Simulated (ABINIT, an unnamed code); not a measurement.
# A GW chain in ABINIT: LiCl (P6_3mc)

Aim: the G0W0 gap of LiCl (P6_3mc) on LDA, step by step.

Main program and level: ABINIT 10.8.3; LDA and many-body steps on it, plane waves.

Report form: the programs' logs are mostly left out.

## 1. Starting point

The structure is hexagonal, space group P6_3mc (No. 186). Conventional cell: a = 3.925 Å, b = 3.925 Å, c = 6.357 Å, α = 90.00°, β = 90.00°, γ = 120.00°. Li has 4 Cl at 2.40 Å nearest. Nearest to Cl lie 4 Li at 2.40 Å. Farther neighbours and most contacts between anions are not listed.

The cell and positions are those that the Materials Project relaxed with its own functionals (PBE, PBE+U or r2SCAN), kept fixed. This is not the form that LiCl usually takes at ambient conditions.

## 2. Ground state

This step: ABINIT 10.8.3; DFT, LDA, plane waves, norm-conserving pseudopotentials.

The ground-state density comes first.

run.abi reads:

```
acell 3*1.0 Angstrom
rprim 
  3.924882208329 0.000000000018 0.000000000000
  -1.962441104180 3.399047699266 0.000000000000
  0.000000000000 0.000000000000 6.357161000000
ntypat 2
znucl 3 17
natom 4
typat 1 1 2 2
xred 
  0.666666666667 0.333333333333 0.876017000000
  0.333333333333 0.666666666667 0.376017000000
  0.666666666667 0.333333333333 0.498984000000
  0.333333333333 0.666666666667 0.998984000000
pp_dirpath "pseudos"
pseudos "Li.upf, Cl.upf"
ecut 33
ngkpt 6 6 4
nshiftk 1
shiftk 0 0 0
kptopt 1
chksymbreak 0
nband 16
occopt 1
tolvrs 1e-10
nstep 60
prtwf 0
optforces 0
optstress 0
indata_prefix "in"
outdata_prefix "out"
tmpdata_prefix "tmp"
```

Command:

```sh
> OMP_NUM_THREADS=1 mpirun -n 4 abinit run.abi > log
```

Run time: 18 s. Hardware: 4 MPI ranks of Arm Neoverse V1, shared host; peak memory 0.41 GiB; 70 s of CPU time.

Numbers from this step:

```
total energy               : -1287.1176 eV
gap                        : 5.518 eV
k of the valence top       : 0, 0, 0
k of the conduction bottom : 0, 0, 0
least direct gap           : 5.518 eV
```

The gap is direct, at Γ.

## 3. Bands along the symmetry lines

Levels along a band path, at the cheap level, show where the edges lie and whether the meshes to come will hold them.

run.abi reads:

```
acell 3*1.0 Angstrom
rprim 
  3.924882208329 0.000000000018 0.000000000000
  -1.962441104180 3.399047699266 0.000000000000
  0.000000000000 0.000000000000 6.357161000000
ntypat 2
znucl 3 17
natom 4
typat 1 1 2 2
xred 
  0.666666666667 0.333333333333 0.876017000000
  0.333333333333 0.666666666667 0.376017000000
  0.666666666667 0.333333333333 0.498984000000
  0.333333333333 0.666666666667 0.998984000000
pp_dirpath "pseudos"
pseudos "Li.upf, Cl.upf"
ecut 33
iscf -2
irdden 1
kptopt 0
nkpt 75
kpt 
  0.00000000 0.00000000 0.00000000
  0.06250000 0.00000000 0.00000000
  0.12500000 0.00000000 0.00000000
  0.18750000 0.00000000 0.00000000
  0.25000000 0.00000000 0.00000000
  0.31250000 0.00000000 0.00000000
  0.37500000 0.00000000 0.00000000
  0.43750000 0.00000000 0.00000000
  0.50000000 0.00000000 0.00000000
  0.47916667 0.04166667 0.00000000
  0.45833333 0.08333333 0.00000000
  0.43750000 0.12500000 0.00000000
  0.41666666 0.16666666 0.00000000
  0.39583333 0.20833333 0.00000000
  0.37500000 0.25000000 0.00000000
  0.35416666 0.29166666 0.00000000
  0.33333333 0.33333333 0.00000000
  0.29166666 0.29166666 0.00000000
  0.25000000 0.25000000 0.00000000
  0.20833333 0.20833333 0.00000000
  0.16666666 0.16666666 0.00000000
  0.12500000 0.12500000 0.00000000
  0.08333333 0.08333333 0.00000000
  0.04166667 0.04166667 0.00000000
  0.00000000 0.00000000 0.00000000
  0.00000000 0.00000000 0.06250000
  0.00000000 0.00000000 0.12500000
  0.00000000 0.00000000 0.18750000
  0.00000000 0.00000000 0.25000000
  0.00000000 0.00000000 0.31250000
  0.00000000 0.00000000 0.37500000
  0.00000000 0.00000000 0.43750000
  0.00000000 0.00000000 0.50000000
  0.06250000 0.00000000 0.50000000
  0.12500000 0.00000000 0.50000000
  0.18750000 0.00000000 0.50000000
  0.25000000 0.00000000 0.50000000
  0.31250000 0.00000000 0.50000000
  0.37500000 0.00000000 0.50000000
  0.43750000 0.00000000 0.50000000
  0.50000000 0.00000000 0.50000000
  0.47916667 0.04166667 0.50000000
  0.45833333 0.08333333 0.50000000
  0.43750000 0.12500000 0.50000000
  0.41666666 0.16666666 0.50000000
  0.39583333 0.20833333 0.50000000
  0.37500000 0.25000000 0.50000000
  0.35416666 0.29166666 0.50000000
  0.33333333 0.33333333 0.50000000
  0.29166666 0.29166666 0.50000000
  0.25000000 0.25000000 0.50000000
  0.20833333 0.20833333 0.50000000
  0.16666666 0.16666666 0.50000000
  0.12500000 0.12500000 0.50000000
  0.08333333 0.08333333 0.50000000
  0.04166667 0.04166667 0.50000000
  0.00000000 0.00000000 0.50000000
  0.50000000 0.00000000 0.50000000
  0.50000000 0.00000000 0.43750000
  0.50000000 0.00000000 0.37500000
  0.50000000 0.00000000 0.31250000
  0.50000000 0.00000000 0.25000000
  0.50000000 0.00000000 0.18750000
  0.50000000 0.00000000 0.12500000
  0.50000000 0.00000000 0.06250000
  0.50000000 -0.00000000 0.00000000
  0.33333333 0.33333333 0.50000000
  0.33333333 0.33333333 0.43750000
  0.33333333 0.33333333 0.37500000
  0.33333333 0.33333333 0.31250000
  0.33333333 0.33333333 0.25000000
  0.33333333 0.33333333 0.18750000
  0.33333333 0.33333333 0.12500000
  0.33333333 0.33333333 0.06250000
  0.33333333 0.33333333 0.00000000
istwfk *1
nband 17
nbdbuf 2
tolwfr 1e-08
nstep 40
prtwf 0
prtvol 0
indata_prefix "in"
outdata_prefix "out"
tmpdata_prefix "tmp"
```

Wall time 32 s (4 MPI ranks); peak memory 0.43 GiB.

This step gave:

```
gap                        : 5.518 eV
k of the valence top       : 0, 0, 0
k of the conduction bottom : 0, 0, 0
least direct gap           : 5.518 eV
```

The gap is 5.518 eV, as in the run before at this level.

The electronic bands at the labelled points (eV, zero at the top of the highest filled band):

```
    point  band 7  band 8  band 9  band 10  band 11  band 12  band 13  band 14
        Γ   -0.33   -0.02   -0.02     0.00     5.52     7.80     9.65     9.65
  halfway   -0.80   -0.62   -0.18    -0.15     6.65     8.53     8.84     9.86
        M   -1.12   -0.86   -0.57    -0.30     7.44     7.60     8.70     9.94
  halfway   -1.15   -0.93   -0.66    -0.54     7.49     8.24     8.83     9.97
        K   -1.19   -0.95   -0.79    -0.79     7.35     9.02     9.59     9.59
  halfway   -1.05   -0.59   -0.33    -0.24     7.01     8.45     9.29     9.32
        Γ   -0.33   -0.02   -0.02     0.00     5.52     7.80     9.65     9.65
  halfway   -0.29   -0.29   -0.07    -0.07     5.94     7.56     9.67     9.67
        A   -0.18   -0.18   -0.18    -0.18     6.83     6.83     9.83     9.83
  halfway   -0.58   -0.58   -0.40    -0.40     7.20     7.20     9.43     9.43
        L   -0.60   -0.60   -0.58    -0.58     7.00     7.00     9.56     9.56
  halfway   -0.97   -0.97   -0.44    -0.44     7.47     7.47     9.37     9.37
        H   -1.39   -1.39   -0.41    -0.41     8.33     8.33     8.45     8.45
  halfway   -0.68   -0.68   -0.44    -0.44     7.37     7.37     9.33     9.33
        A   -0.18   -0.18   -0.18    -0.18     6.83     6.83     9.83     9.83
jump to L   -0.60   -0.60   -0.58    -0.58     7.00     7.00     9.56     9.56
  halfway   -0.91   -0.79   -0.49    -0.39     7.02     7.43     9.52     9.58
        M   -1.12   -0.86   -0.57    -0.30     7.44     7.60     8.70     9.94
jump to H   -1.39   -1.39   -0.41    -0.41     8.33     8.33     8.45     8.45
  halfway   -1.37   -1.09   -0.57    -0.57     7.71     8.81     8.81     8.92
        K   -1.19   -0.95   -0.79    -0.79     7.35     9.02     9.59     9.59
```

## 4. Empty states on the mesh, 3×3×2 mesh, 222 bands

The sums over transitions need many empty states on a uniform mesh; this step solves for them.

run.abi reads:

```
acell 3*1.0 Angstrom
rprim 
  3.924882208329 0.000000000018 0.000000000000
  -1.962441104180 3.399047699266 0.000000000000
  0.000000000000 0.000000000000 6.357161000000
ntypat 2
znucl 3 17
natom 4
typat 1 1 2 2
xred 
  0.666666666667 0.333333333333 0.876017000000
  0.333333333333 0.666666666667 0.376017000000
  0.666666666667 0.333333333333 0.498984000000
  0.333333333333 0.666666666667 0.998984000000
pp_dirpath "pseudos"
pseudos "Li.upf, Cl.upf"
ecut 33
ngkpt 3 3 2
nshiftk 1
shiftk 0 0 0
kptopt 1
chksymbreak 0
iscf -2
irdden 1
istwfk *1
nband 222
nbdbuf 20
tolwfr 1e-09
nstep 60
prtvol 0
indata_prefix "in"
outdata_prefix "out"
tmpdata_prefix "tmp"
```

Run time: 95 s. Hardware: 4 MPI ranks; peak memory 0.48 GiB; 6.3 min of CPU time.

This step gave:

```yaml
gap: 5.518 eV
k_of_the_valence_top: 0, 0, 0
k_of_the_conduction_bottom: 0, 0, 0
least_direct_gap: 5.518 eV
k_points_computed: 6
lowest_point_of_the_top_converged_band_above_the_valence_top: 94.7324 eV
```

On this mesh the gap is 5.518 eV.

## 5. Screening, 3×3×2 mesh, 202 bands, screening to 176.9 eV

The RPA dielectric matrix is built and inverted for each q.

This step: RPA screening on LDA, plane waves, norm-conserving pseudopotentials.

Edit run.abi of step 4 so:

```diff
@@ -22,10 +22,11 @@
 chksymbreak 0
-iscf -2
-irdden 1
 istwfk *1
-nband 222
-nbdbuf 20
-tolwfr 1e-09
-nstep 60
-prtvol 0
+occopt 1
+irdwfk 1
+optdriver 3
+nband 202
+ecuteps 6.5
+inclvkb 2
+awtr 1
+symchi 1
 indata_prefix "in"
```

Elapsed: 30 s, on 4 MPI ranks; peak memory 1.2 GiB.

This step gave:

```
ε∞ with local fields, on this mesh, along the program's q direction : 2.443
the same without local fields                                       : 2.895
plasma frequency                                                    : 18.03 eV
plane waves in the screening matrix                                 : 463
```

Local fields lower ε∞ by 16 %. On a Γ-centred mesh this coarse the value itself is usually too large, while a short band sum pulls it down.

## 6. Self-energy, 3×3×2 mesh, 202 bands, screening to 176.9 eV

The self-energy is evaluated for the states that the input lists, and the levels follow from it, in one-shot runs by the linearised quasiparticle equation.

This step: G0W0 on LDA, plane waves, norm-conserving pseudopotentials.

Edit run.abi of step 5 so:

```diff
@@ -25,8 +25,15 @@
 irdwfk 1
-optdriver 3
+optdriver 4
 nband 202
+gwcalctyp 0
+ecutsigx 33
+symsigma 1
+nkptgw 1
+kptgw 
+  0.0000000000 0.0000000000 0.0000000000
+bdgw 
+  8 12
 ecuteps 6.5
-inclvkb 2
-awtr 1
-symchi 1
+irdscr 1
+ppmodel 1
 indata_prefix "in"
```

Elapsed: 17 s, on 4 MPI ranks; peak memory 1.3 GiB.

Numbers from this step:

```yaml
g0w0_gap_on_the_points_computed: 8.667 eV
starting_gap_on_the_mesh: 5.518 eV
k_of_the_valence_top: 0, 0, 0
k_of_the_conduction_bottom: 0, 0, 0
z_at_the_valence_top: 0.805
z_at_the_conduction_bottom: 0.858
least_direct_g0w0_gap_on_the_computed_points: 8.667 eV
```

The gap on the mesh goes from 5.52 eV to 8.67 eV, a correction of +3.15 eV.

Limits: finite bands, cutoff and mesh; coarse k mesh. v1 is the top filled band, c1 the lowest empty one. Levels before and after the correction, in eV, zero at the valence-band top of each column:

```
           conduction bottom  valence top
Kohn-Sham               5.52         0.00
     G0W0               8.67         0.00
```

```
             level  energy (eV)
Kohn-Sham  Γ v3-v2       -0.019
Kohn-Sham     Γ v1        0.000
Kohn-Sham     Γ c1        5.518
Kohn-Sham     Γ c2        7.804
     G0W0  Γ v3-v2       -0.044
     G0W0     Γ v1        0.000
     G0W0     Γ c1        8.667
     G0W0     Γ c2       11.202
```

## 7. Where the time went

Times are wall times on 4 MPI ranks of Arm Neoverse V1, shared host, good to a factor of about two.

```
                          step  time  share  memory (GiB)
                  ground state  18 s    9 %          0.41
bands along the symmetry lines  32 s   17 %          0.43
      empty states on the mesh  95 s   49 %          0.48
                     screening  30 s   16 %           1.2
                   self-energy  17 s    9 %           1.3
```

## 8. Outcome

```
LDA gap              : 5.52 eV, direct
G0W0 gap on the mesh : 8.67 eV
GW settings          : 3×3×2 mesh, 202 bands, screening to 176.9 eV, Godby-Needs plasmon pole
known limits         : not at the basis limit; coarse k mesh
```

**Reading.** G0W0 moves the gap on the mesh from 5.52 eV to 8.67 eV (+3.15 eV), with Z of 0.81 and 0.86 at the edges. Local fields lower the RPA ε∞ on this mesh from 2.90 to 2.44; a Γ-centred mesh this coarse tends to raise both, most where the direct gap is narrow, while a short band sum lowers them. Only 1 of the mesh's irreducible points was corrected, so a valley elsewhere could overtake. The dearest step here is «empty states on the mesh». Bands and cutoff are finite, so the gap is not at the basis limit. The miss can reach some tenths of an eV and take either sign; the mesh is an error of its own. In the G0W0 run levels were corrected at 1 k point alone, so a gap called «on the mesh» is the least over those, and an edge elsewhere would be missed. The 3×3×2 mesh is coarse for this cell, which bears on the long-range parts of exchange and screening.

[Paths, hosts, dates, memory and timing lines, banners, echoed tables and standing remarks are left out of the program output.]

[Logs are printed without paths, hosts, clocks, repeated set-up lines and the standing remarks that a program may print on its own settings, such as how far it seeks lower states.]

[Runs of the session that timed out or met a known fault of the program may be left out.]

[Hosts, paths, dates, database ids (printed as entryN), source tags and the programs' standing remarks are cut or masked in the printed files.]

[G0W0 gaps are taken among the corrected bands and points alone; a level outside them can change the order at an edge.]

[Where the unnamed code stands beside ABINIT at settings called matched, ABINIT's density can come from a denser mesh and the files from another edition; pairs whose starting gaps differed by over 0.03 eV were left out, so agreement reads better than it is.]
